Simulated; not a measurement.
# Effective band structure of Be5Pt with a Be vacancy

How much of the parent's band structure survives the defect in Be5Pt with a Be vacancy? Spin–orbit coupling is left out of the bands throughout.

Program: an electronic-structure code. Level of theory: DFT, PBEsol, plane-wave PAW, default files, scalar-relativistic. Results are calculated unless marked as measured.

This is a report of a sequence of runs, with most program output left out.

## Step 1: The host crystal

Symmetry: F-43m, No. 216, cubic system. The conventional cell has a = 5.963 Å, b = 5.963 Å, c = 5.963 Å, α = 90.00°, β = 90.00°, γ = 90.00°. Nearest to Pt lie 16 Be at 2.47 to 2.58 Å. Nearest to Be lie 9 Be at 2.10 to 2.47 Å and 3 Pt at 2.47 Å. Nearest to Be lie 12 Be at 2.47 Å and 4 Pt at 2.58 Å. Farther neighbours are not listed.

## Step 2: The host crystal

The perfect host is the reference for the supercell.

The input, input.yaml:

```yaml
crystal:
  lattice:
    - [0.0, 2.98130207, 2.98130207]
    - [2.98130207, 0.0, 2.98130207]
    - [2.98130207, 2.98130207, 0.0]
  atoms:
    - { symbol: Pt, position: [0.0, 0.0, 0.0] }
    - { symbol: Be, position: [0.3757373767, 0.87278787, 0.3757373767] }
    - { symbol: Be, position: [0.3757373767, 0.3757373767, 0.87278787] }
    - { symbol: Be, position: [0.87278787, 0.3757373767, 0.3757373767] }
    - { symbol: Be, position: [0.3757373767, 0.3757373767, 0.3757373767] }
    - { symbol: Be, position: [0.75, 0.75, 0.75] }
kpoints:
  mp_grid: { grid: [8, 8, 8] }
scf:
  occupations: { method: fermi_dirac, width: 0.05 }
  n_extra_bands: 4
hamiltonian:
  xc: pbesol
  pseudopotentials: { kind: paw }
output:
  forces: true
  stress: true
```

Started as:

```sh
> dft run input.yaml --threads 2 --pin off --max-ram 6144MiB --backend cpu --events-out ev --progress --plain --runs-dir out
```

Run time: 1.4 s. Hardware: 2 threads of Arm Neoverse V1, shared host; peak memory 0.32 GiB.

This step gave:

```yaml
free_energy: -12838.4267 eV
energy_at_zero_smearing: -12838.4252 eV
smearing_term_ts: 0.003009 eV
fermi_energy: 12.95 eV
gap_by_band_count: 0.1579 eV
symmetry_operations: 24
pressure: -1.934 GPa
```

At -1.9 GPa the cell is away from the equilibrium volume of this level: left free, it would shrink.

## Step 3: Relaxing the atoms

System of this step: Be19Pt4. The cell holds 23 atoms: 4 Pt and 19 Be. Its edges and angles: a = 5.963 Å, b = 5.963 Å, c = 5.963 Å, α = 90.0°, β = 90.0°, γ = 90.0°. It derives from Be5Pt. How the cell was made: vacancy; removed: Be. Nearest the centre at fractional (0.876, 0.624, 0.124): Be11 at 2.10 Å, Be18 at 2.10 Å, Be7 at 2.10 Å, Be8 at 2.12 Å, Be17 at 2.12 Å, Be9 at 2.12 Å, Be22 at 2.47 Å, Be20 at 2.47 Å.

Atoms near a foreign or missing neighbour move off the ideal sites, so they are relaxed first.

The input, input.yaml:

```yaml
crystal:
  lattice:
    - [5.96260414, 0.0, 0.0]
    - [0.0, 5.96260414, 0.0]
    - [0.0, 0.0, 5.96260414]
  atoms:
    - { symbol: Pt, position: [0.0, 0.0, 0.0] }
    - { symbol: Pt, position: [0.5, 0.5, 0.0] }
    - { symbol: Pt, position: [0.5, 0.0, 0.5] }
    - { symbol: Pt, position: [0.0, 0.5, 0.5] }
    - { symbol: Be, position: [0.6242626234, 0.3757373767, 0.6242626234] }
    - { symbol: Be, position: [0.1242626234, 0.8757373767, 0.6242626234] }
    - { symbol: Be, position: [0.1242626234, 0.3757373767, 0.1242626234] }
    - { symbol: Be, position: [0.6242626234, 0.8757373767, 0.1242626234] }
    - { symbol: Be, position: [0.6242626234, 0.6242626234, 0.3757373767] }
    - { symbol: Be, position: [0.1242626234, 0.1242626234, 0.3757373767] }
    - { symbol: Be, position: [0.1242626234, 0.6242626234, 0.8757373767] }
    - { symbol: Be, position: [0.6242626234, 0.1242626234, 0.8757373767] }
    - { symbol: Be, position: [0.3757373767, 0.6242626234, 0.6242626234] }
    - { symbol: Be, position: [0.8757373767, 0.1242626234, 0.6242626234] }
    - { symbol: Be, position: [0.3757373767, 0.1242626234, 0.1242626234] }
    - { symbol: Be, position: [0.3757373767, 0.3757373767, 0.3757373767] }
    - { symbol: Be, position: [0.8757373767, 0.8757373767, 0.3757373767] }
    - { symbol: Be, position: [0.8757373767, 0.3757373767, 0.8757373767] }
    - { symbol: Be, position: [0.3757373767, 0.8757373767, 0.8757373767] }
    - { symbol: Be, position: [0.75, 0.75, 0.75] }
    - { symbol: Be, position: [0.25, 0.25, 0.75] }
    - { symbol: Be, position: [0.25, 0.75, 0.25] }
    - { symbol: Be, position: [0.75, 0.25, 0.25] }
kpoints:
  mp_grid: { grid: [6, 6, 6] }
scf:
  occupations: { method: fermi_dirac, width: 0.05 }
  n_extra_bands: 24
hamiltonian:
  xc: pbesol
  pseudopotentials: { kind: paw }
output:
  forces: true
relax:
  f_tol: 0.04
  max_steps: 40
```

Elapsed: 74 s, on 2 threads; peak memory 0.71 GiB.

Step by step:

| step | energy less that of the first step (eV) | largest force component (eV/Å) |
| --- | --- | --- |
| 1 | 0.0000 | 0.4330 |
| 2 | -0.1408 | 0.1627 |
| 3 | -0.1677 | 0.0321 |
| 4 | -0.1677 | 0.0323 |

The run keeps the 6 symmetry operations that it works with, so distortions that break them were not tested.

The atoms that moved most (Å):

| atom | dx | dy | dz | length |
| --- | --- | --- | --- | --- |
| Be17 | 0.054 | -0.066 | -0.066 | 0.107 |
| Be9 | 0.066 | -0.054 | -0.066 | 0.107 |
| Be8 | 0.066 | -0.066 | -0.054 | 0.107 |
| Be7 | -0.055 | 0.055 | 0.054 | 0.095 |
| Be11 | -0.055 | 0.054 | 0.055 | 0.095 |
| Be18 | -0.054 | 0.055 | 0.055 | 0.095 |
| Pt4 | 0.004 | -0.004 | 0.053 | 0.053 |
| Pt1 | 0.004 | 0.053 | -0.004 | 0.053 |

Numbers from this step:

```yaml
free_energy: -51261.5419 eV
energy_at_zero_smearing: -51261.5253 eV
smearing_term_ts: 0.03331 eV
fermi_energy: 11.87 eV
symmetry_operations: 6
```

The relaxation ends 7.3 meV an atom lower, with a largest force component of 0.032 eV/Å.

## Step 4: Effective bands

The supercell folds the bands of 4 small cells together. Projecting each state on the small cell's wave vectors undoes that and gives the initial-state part of what angle-resolved photoemission maps, without matrix elements.

The input, input.yaml:

```yaml
crystal:
  lattice:
    - [5.96260414, 0.0, 0.0]
    - [0.0, 5.96260414, 0.0]
    - [0.0, 0.0, 5.96260414]
  atoms:
    - { symbol: Pt, position: [0.0007221436, 0.0088481494, -0.0007221436] }
    - { symbol: Pt, position: [0.4911518506, 0.4992778564, -0.0007221436] }
    - { symbol: Pt, position: [0.5045381849, -0.0045381849, 0.4954618151] }
    - { symbol: Pt, position: [0.0007221436, 0.4992778564, 0.5088481494] }
    - { symbol: Be, position: [0.6245417331, 0.3751208774, 0.6246913555] }
    - { symbol: Be, position: [0.1248791226, 0.8754582669, 0.6246913555] }
    - { symbol: Be, position: [0.1149963293, 0.3850036707, 0.1332431145] }
    - { symbol: Be, position: [0.6352530292, 0.8647469708, 0.1151416312] }
    - { symbol: Be, position: [0.6352530292, 0.6151416312, 0.3647469708] }
    - { symbol: Be, position: [0.1248791226, 0.1246913555, 0.3754582669] }
    - { symbol: Be, position: [0.1149963293, 0.6332431145, 0.8850036707] }
    - { symbol: Be, position: [0.6245417331, 0.1246913555, 0.8751208774] }
    - { symbol: Be, position: [0.3754630994, 0.6245922838, 0.6245369006] }
    - { symbol: Be, position: [0.8754077162, 0.1245369006, 0.6245369006] }
    - { symbol: Be, position: [0.3754630994, 0.1245369006, 0.1245922838] }
    - { symbol: Be, position: [0.3753086445, 0.3751208774, 0.3754582669] }
    - { symbol: Be, position: [0.8848583688, 0.8647469708, 0.3647469708] }
    - { symbol: Be, position: [0.8667568855, 0.3850036707, 0.8850036707] }
    - { symbol: Be, position: [0.3753086445, 0.8754582669, 0.8751208774] }
    - { symbol: Be, position: [0.748895662, 0.751104338, 0.7468178762] }
    - { symbol: Be, position: [0.2482479664, 0.2517520336, 0.7517520336] }
    - { symbol: Be, position: [0.2531821238, 0.751104338, 0.251104338] }
    - { symbol: Be, position: [0.748895662, 0.2468178762, 0.251104338] }
kpoints:
  mp_grid: { grid: [6, 6, 6] }
scf:
  occupations: { method: fermi_dirac, width: 0.05 }
  n_extra_bands: 24
hamiltonian:
  xc: pbesol
  pseudopotentials: { kind: paw }
output:
  forces: true
  stress: true
  dos:
    projected:
      site_lists:
        Pt1: [0, 1, 3]
        Pt3: [2]
        Be5: [4, 5, 9, 11, 15, 18]
        Be7: [6, 10, 17]
        Be8: [7, 8, 16]
        Be13: [12, 13, 14]
        Be20: [19, 21, 22]
        Be21: [20]
    de: 0.05
    e_range: [-30, 12]
    method: { smearing: { sigma: 0.1, scheme: gaussian } }
  eigenstates:
    kpoints:
      - [0.0, 0.0, 0.0]
      - [0.0, 0.0, -0.1]
      - [0.0, 0.0, -0.2]
      - [0.0, 0.0, -0.3]
      - [0.0, 0.0, -0.4]
      - [0.0, 0.0, -0.5]
      # [... 33 more points ...]
      - [0.25, 0.0, 0.0]
      - [0.125, 0.0, 0.0]
    e_range: [-9.0, 4.0]
    unfold: { supercell_matrix: [[-1, 1, 1], [1, -1, 1], [1, 1, -1]] }
  write_density: true
  write_potential: true
  elf: true
  volumetric_format: npy
```

Wall time 91 s (2 threads); peak memory 0.91 GiB; 3 min of CPU time.

Numbers from this step:

| Item | Value |
| --- | --- |
| pressure | -3.748 GPa |
| zero of energy | Fermi level |
| share of occupied states in no projected shell | 0.1703 of the occupied states in the window |
| DOS at the Fermi level | 4.031 states/eV/cell |

A(k,E), total over k along the path and E. Zero: Fermi level.

Ten even steps from '_' (0.0 eV⁻¹) to '@' (5.3 eV⁻¹), each cell a mean:
```
____..::..________..______________________________..__..____
______..::..______..________________________________..______
==..________::::..________..::::--==::________________..::::
==##..____________________..____======++--__________::..____
__..==____________..__________::..__..__::--....__......____
____==--______....____..::____..______..............____....
______==____....::....::..__::::______::__::==--::..______..
______--++::__________::::::::__________..____::::__________
________--::______..::__..--..__________..::::::--::________
::........--..__..::....::__..::..::..____________::::::::__
......__....==--++====--..................________..--::::--
________..::++@@**==--::--::____________..::------==**%%%%@@
____....--####==--::::--====::______..::==****++--::----====
++++====++----::..--::------++**++++++==--..__..----..____::
--==##**..____..::::::--::----++==----==++==------..____....
****----::..______....____::==++******++::::----::::____::__
____..::--==----::......::--..________..::______..::--==----
__________..::..::--::----..______________....____..--==::..
____________..::..::==::__________________..____..::++--::::
______________..::::--::____________________..::..--....::..
____________::....____..________________________::..______..
__________..____________..__________________::::..__________
```
Columns: k along the path (Å⁻¹) from 0 to 4.73 (not evenly spaced); rows upwards: E (eV) from -8.7 to 1.99.

Peaks of A(k,E) at the labelled points: for each region the eleven nearest the zero at most, each over 6 % of that point's highest, less those above the energy where the solved bands run out; weight and spread sum the levels within three half widths or 0.3 eV, so near peaks share levels. Peaks of the spectral function, the first 40 of 60 rows:

| point | weight on | E (eV) | A (1/eV) | weight near the peak | rms spread of levels (eV) |
| --- | --- | --- | --- | --- | --- |
| Γ | total | -5.36 | 16.87 | 2.774 | 0.011 |
| Γ | total | -4.76 | 5.717 | 1.896 | 0.123 |
| Γ | total | -4.5 | 6.684 | 1.896 | 0.123 |
| Γ | total | -3.02 | 1.394 | 1.036 | 0.118 |
| Γ | total | -2.8 | 4.833 | 1.036 | 0.118 |
| Γ | total | 0.44 | 5.516 | 2.318 | 0.078 |
| Γ | total | 0.6 | 10.5 | 2.318 | 0.078 |
| Γ | total | 0.98 | 2.457 | 0.354 | 0 |
| Γ | total | 1.72 | 1.282 | 0.199 | 0 |
| X | total | -3.92 | 5.391 | 2.304 | 0.128 |
| X | total | -3.8 | 5.921 | 3.292 | 0.16 |
| X | total | -3.58 | 7.984 | 2.96 | 0.112 |
| X | total | -3.02 | 4.667 | 0.988 | 0.076 |
| X | total | -2.8 | 0.818 | 0.988 | 0.076 |
| X | total | -1.34 | 4.227 | 0.663 | 0 |
| X | total | -0.54 | 1.858 | 0.293 | 0 |
| X | total | 0.44 | 0.671 | 0.227 | 0.082 |
| X | total | 0.6 | 1.013 | 0.227 | 0.082 |
| X | total | 0.98 | 3.492 | 0.549 | 0 |
| X | total | 1.72 | 1.675 | 0.267 | 0 |
| U | total | -2.58 | 2.383 | 1.043 | 0.194 |
| U | total | -2.3 | 3.199 | 0.845 | 0.15 |
| U | total | -2.08 | 0.504 | 0.718 | 0.207 |
| U | total | -1.84 | 1.363 | 0.239 | 0.086 |
| U | total | -1.14 | 2.244 | 0.433 | 0.084 |
| U | total | -0.98 | 0.608 | 0.433 | 0.084 |
| U | total | -0.6 | 0.518 | 0.097 | 0.129 |
| U | total | -0.22 | 2.997 | 0.467 | 0 |
| U | total | 1.36 | 2.12 | 0.823 | 0.133 |
| U | total | 1.62 | 3.285 | 1.011 | 0.176 |
| U | total | 1.84 | 1.342 | 0.693 | 0.1 |
| K | total | -3.66 | 1.675 | 0.957 | 0.094 |
| K | total | -3.32 | 5.527 | 1.632 | 0.145 |
| K | total | -3.1 | 4.613 | 1.515 | 0.111 |
| K | total | -2.74 | 1.813 | 0.358 | 0.124 |
| K | total | -2.34 | 3.65 | 0.65 | 0.048 |
| K | total | -1.98 | 2.612 | 0.398 | 0.005 |
| K | total | -0.98 | 3.525 | 0.603 | 0.047 |
| K | total | -0.58 | 1.719 | 0.26 | 0 |
| K | total | -0.16 | 1.304 | 0.199 | 0 |

The DOS has structure finer than the step of the table below, so its rows give means over 0.5 eV, whole bins alone (the curve runs from -12.3 to 7.58 eV). Peaks (eV: height): total -6.22: 12.7, -5.33: 15.8, -3.92: 20.9, 7.17: 13.2; Pt 5d -5.22: 11.4, -3.92: 18.2; Be 2s -7.22: 3.70, -6.92: 4.99, -6.22: 5.94, -2.02: 3.69; Be 2p* -1.12: 3.77, 4.97: 5.72, 6.08: 5.04, 7.17: 8.36; Pt 6s -8.32: 1.13, -7.92: 1.06, -4.53: 1.25, -3.62: 0.986.

* holds the states left over by the projection beside any projected weight of its own, shared among the starred shells. Table of DOS by E, zero at the Fermi level; means over each step; values in states/eV/cell:

| E (eV) | total | Pt 5d | Be 2s | Be 2p* | Pt 6s | Pt 6p* |
| --- | --- | --- | --- | --- | --- | --- |
| -11.5 | 0 | 0 | 0 | 0 | 0 | 0 |
| -11.0 | 0.00152 | 0 | 0.00109 | 9.9e-6 | 4.1e-4 | 2.3e-6 |
| -10.5 | 0.503 | 0.00157 | 0.361 | 0.00360 | 0.136 | 0.00131 |
| -10.0 | 1.47 | 0.00914 | 1.05 | 0.0126 | 0.397 | 0.00655 |
| -9.5 | 2.02 | 0.0286 | 1.42 | 0.0216 | 0.547 | 0.0123 |
| -9.0 | 2.75 | 0.0915 | 1.85 | 0.0377 | 0.747 | 0.0198 |
| -8.5 | 3.21 | 0.207 | 2.02 | 0.0558 | 0.908 | 0.0240 |
| -8.0 | 3.48 | 0.345 | 2.05 | 0.0744 | 0.979 | 0.0273 |
| -7.5 | 3.53 | 0.461 | 2.28 | 0.0906 | 0.671 | 0.0360 |
| -7.0 | 5.10 | 1.11 | 3.41 | 0.160 | 0.364 | 0.0600 |
| -6.5 | 7.95 | 2.81 | 4.36 | 0.334 | 0.348 | 0.0979 |
| -6.0 | 9.84 | 4.82 | 4.07 | 0.510 | 0.319 | 0.126 |
| -5.5 | 12.0 | 7.65 | 2.64 | 0.872 | 0.624 | 0.192 |
| -5.0 | 12.1 | 8.44 | 1.76 | 0.973 | 0.747 | 0.212 |
| -4.5 | 14.6 | 11.0 | 1.37 | 1.02 | 0.985 | 0.222 |
| -4.0 | 18.9 | 15.9 | 0.908 | 0.916 | 0.940 | 0.199 |
| -3.5 | 11.5 | 8.45 | 1.32 | 0.739 | 0.791 | 0.165 |
| -3.0 | 6.05 | 2.51 | 1.69 | 1.10 | 0.526 | 0.240 |
| -2.5 | 7.17 | 2.93 | 2.34 | 1.36 | 0.244 | 0.296 |
| -2.0 | 10.2 | 3.22 | 3.20 | 2.93 | 0.227 | 0.624 |
| -1.5 | 8.08 | 1.93 | 2.22 | 3.04 | 0.249 | 0.644 |
| -1.0 | 6.95 | 1.16 | 1.59 | 3.24 | 0.267 | 0.685 |
| -0.5 | 5.90 | 0.757 | 1.28 | 3.02 | 0.193 | 0.638 |
| 0.0 | 4.07 | 0.444 | 0.792 | 2.24 | 0.124 | 0.472 |
| 0.5 | 2.29 | 0.191 | 0.281 | 1.44 | 0.0734 | 0.304 |
| 1.0 | 1.55 | 0.311 | 0.405 | 0.682 | 0.0133 | 0.144 |
| 1.5 | 2.77 | 0.493 | 0.766 | 1.21 | 0.0414 | 0.256 |
| 2.0 | 4.19 | 0.572 | 0.953 | 2.15 | 0.0665 | 0.452 |
| 2.5 | 3.93 | 0.402 | 0.616 | 2.37 | 0.0488 | 0.498 |
| 3.0 | 3.52 | 0.326 | 0.701 | 2.03 | 0.0377 | 0.427 |
| 3.5 | 4.59 | 0.311 | 1.46 | 2.22 | 0.135 | 0.467 |
| 4.0 | 7.01 | 0.366 | 1.91 | 3.63 | 0.345 | 0.764 |
| 4.5 | 6.86 | 0.327 | 1.45 | 3.92 | 0.335 | 0.827 |
| 5.0 | 8.33 | 0.372 | 1.68 | 4.96 | 0.264 | 1.05 |
| 5.5 | 6.37 | 0.221 | 1.43 | 3.61 | 0.342 | 0.761 |
| 6.0 | 8.07 | 0.277 | 2.13 | 4.30 | 0.459 | 0.906 |
| 6.5 | 7.89 | 0.284 | 2.17 | 4.32 | 0.213 | 0.910 |
| 7.0 | 10.2 | 0.247 | 2.14 | 6.29 | 0.222 | 1.33 |

Sums over each group's atoms; a table of it gives point samples, which can step over narrow peaks. Table of DOS of the group by E, zero at the Fermi level; 7 of 10 lines; values in states/eV:

| E (eV) | Pt1: Pt 5d | Pt3: Pt 5d | Be5: Be 2s | Pt1: Pt 6s | Be13: Be 2s | Be7: Be 2s | Be8: Be 2s |
| --- | --- | --- | --- | --- | --- | --- | --- |
| -11 | 0 | 0 | 3.9e-5 | 2.8e-5 | 2.0e-5 | 1.3e-5 | 1.4e-5 |
| -10 | 0.00756 | 0.00140 | 0.421 | 0.284 | 0.215 | 0.129 | 0.129 |
| -9 | 0.0694 | 0.0211 | 0.674 | 0.570 | 0.363 | 0.263 | 0.225 |
| -8 | 0.227 | 0.109 | 0.707 | 0.783 | 0.301 | 0.280 | 0.366 |
| -7 | 0.711 | 0.327 | 1.21 | 0.225 | 0.589 | 0.499 | 0.444 |
| -6 | 3.29 | 1.36 | 0.858 | 0.242 | 0.470 | 0.661 | 0.766 |
| -5 | 6.29 | 1.85 | 0.642 | 0.636 | 0.323 | 0.294 | 0.293 |
| -4 | 12.4 | 4.21 | 0.303 | 0.669 | 0.167 | 0.103 | 0.169 |
| -3 | 1.83 | 0.543 | 0.606 | 0.449 | 0.301 | 0.304 | 0.291 |
| -2 | 2.58 | 0.780 | 1.12 | 0.164 | 0.535 | 0.597 | 0.540 |
| -1 | 0.843 | 0.302 | 0.469 | 0.226 | 0.259 | 0.309 | 0.279 |
| 0 | 0.387 | 0.0930 | 0.204 | 0.106 | 0.132 | 0.227 | 0.145 |
| 1 | 0.245 | 0.0763 | 0.0997 | 0.00856 | 0.0319 | 0.0194 | 0.0171 |
| 2 | 0.389 | 0.141 | 0.141 | 0.0460 | 0.0946 | 0.0985 | 0.150 |
| 3 | 0.234 | 0.0846 | 0.260 | 0.0224 | 0.123 | 0.0711 | 0.115 |
| 4 | 0.272 | 0.0930 | 0.481 | 0.264 | 0.181 | 0.250 | 0.208 |
| 5 | 0.289 | 0.0992 | 0.465 | 0.206 | 0.274 | 0.232 | 0.262 |
| 6 | 0.197 | 0.0646 | 0.657 | 0.338 | 0.283 | 0.302 | 0.307 |
| 7 | 0.180 | 0.0705 | 0.763 | 0.179 | 0.443 | 0.301 | 0.344 |

This run's widths, added to any smearing of the DOS itself: Gaussian 0.35 eV, Lorentzian 0.2 eV plus 0.08 an eV of depth. Intensity against binding energy, zero at the Fermi level; values in % of the maximum within 13 eV:

| binding energy (eV) | 21.2 eV | 40.8 eV | 1486.7 eV | 2150 eV | 5414.7 eV |
| --- | --- | --- | --- | --- | --- |
| -1.0 | 1.39 | 1.26 | 1.20 | 1.20 | 1.21 |
| -0.5 | 2.13 | 1.84 | 1.73 | 1.73 | 1.75 |
| 0.0 | 7.00 | 5.26 | 4.70 | 4.69 | 4.82 |
| 0.5 | 13.3 | 10.0 | 8.93 | 8.90 | 9.14 |
| 1.0 | 18.0 | 14.3 | 13.0 | 13.0 | 13.2 |
| 1.5 | 25.3 | 21.4 | 19.8 | 19.8 | 19.9 |
| 2.0 | 33.3 | 29.5 | 27.6 | 27.5 | 27.6 |
| 2.5 | 32.8 | 30.2 | 28.9 | 28.8 | 28.9 |
| 3.0 | 37.4 | 35.7 | 34.9 | 34.9 | 35.1 |
| 3.5 | 70.3 | 69.7 | 69.4 | 69.4 | 69.6 |
| 4.0 | 99.7 | 99.7 | 99.7 | 99.7 | 99.7 |
| 4.5 | 84.1 | 83.6 | 83.4 | 83.4 | 83.5 |
| 5.0 | 69.4 | 68.3 | 67.7 | 67.6 | 67.7 |
| 5.5 | 58.5 | 56.8 | 55.7 | 55.6 | 55.6 |
| 6.0 | 43.2 | 40.9 | 39.2 | 39.1 | 39.0 |
| 6.5 | 30.3 | 27.7 | 25.9 | 25.7 | 25.8 |
| 7.0 | 18.7 | 16.4 | 15.0 | 14.9 | 15.1 |
| 7.5 | 11.9 | 10.1 | 9.19 | 9.14 | 9.61 |
| 8.0 | 8.66 | 7.01 | 6.47 | 6.46 | 7.10 |
| 8.5 | 6.68 | 5.16 | 4.72 | 4.72 | 5.36 |
| 9.0 | 5.08 | 3.76 | 3.38 | 3.37 | 3.92 |
| 9.5 | 3.78 | 2.73 | 2.41 | 2.41 | 2.84 |
| 10.0 | 2.76 | 2.00 | 1.76 | 1.75 | 2.06 |
| 10.5 | 1.88 | 1.42 | 1.27 | 1.26 | 1.45 |
| 11.0 | 1.27 | 1.02 | 0.937 | 0.935 | 1.03 |
| 11.5 | - | 0.793 | 0.741 | 0.739 | 0.791 |
| 12.0 | - | 0.651 | 0.613 | 0.612 | 0.646 |

Maxima picked by a test of local sharpness, so broad peaks and shoulders can be missing; peaks within 0.45 eV of a curve's cut are left out. Valence peaks, by row:

| photon energy (eV) | binding energy (eV) | height (% of the maximum within 13 eV) | main shell | its share (%) |
| --- | --- | --- | --- | --- |
| 21.2 | 4 | 100 | Pt 5d | 96.85 |
| 21.2 | 2.1 | 33.63 | Pt 5d | 79.57 |
| 40.8 | 4 | 100 | Pt 5d | 98.74 |
| 1487 | 4 | 100 | Pt 5d | 98.87 |
| 2150 | 4 | 100 | Pt 5d | 98.82 |
| 5415 | 4 | 100 | Pt 5d | 97.94 |

(Continued in part 2 of 2.)

[Logs are printed without paths, hosts, clocks, repeated set-up lines and the standing remarks that a program may print on its own settings, such as how far it seeks lower states.]

[Hosts, paths, dates, database ids (printed as entryN), source tags and the programs' standing remarks are cut or masked in the printed files.]

[Maps of the electrostatic potential energy from the program leave out the sawtooth potential of an applied field or a dipole correction, so their vacuum need not be flat; work functions include it.]
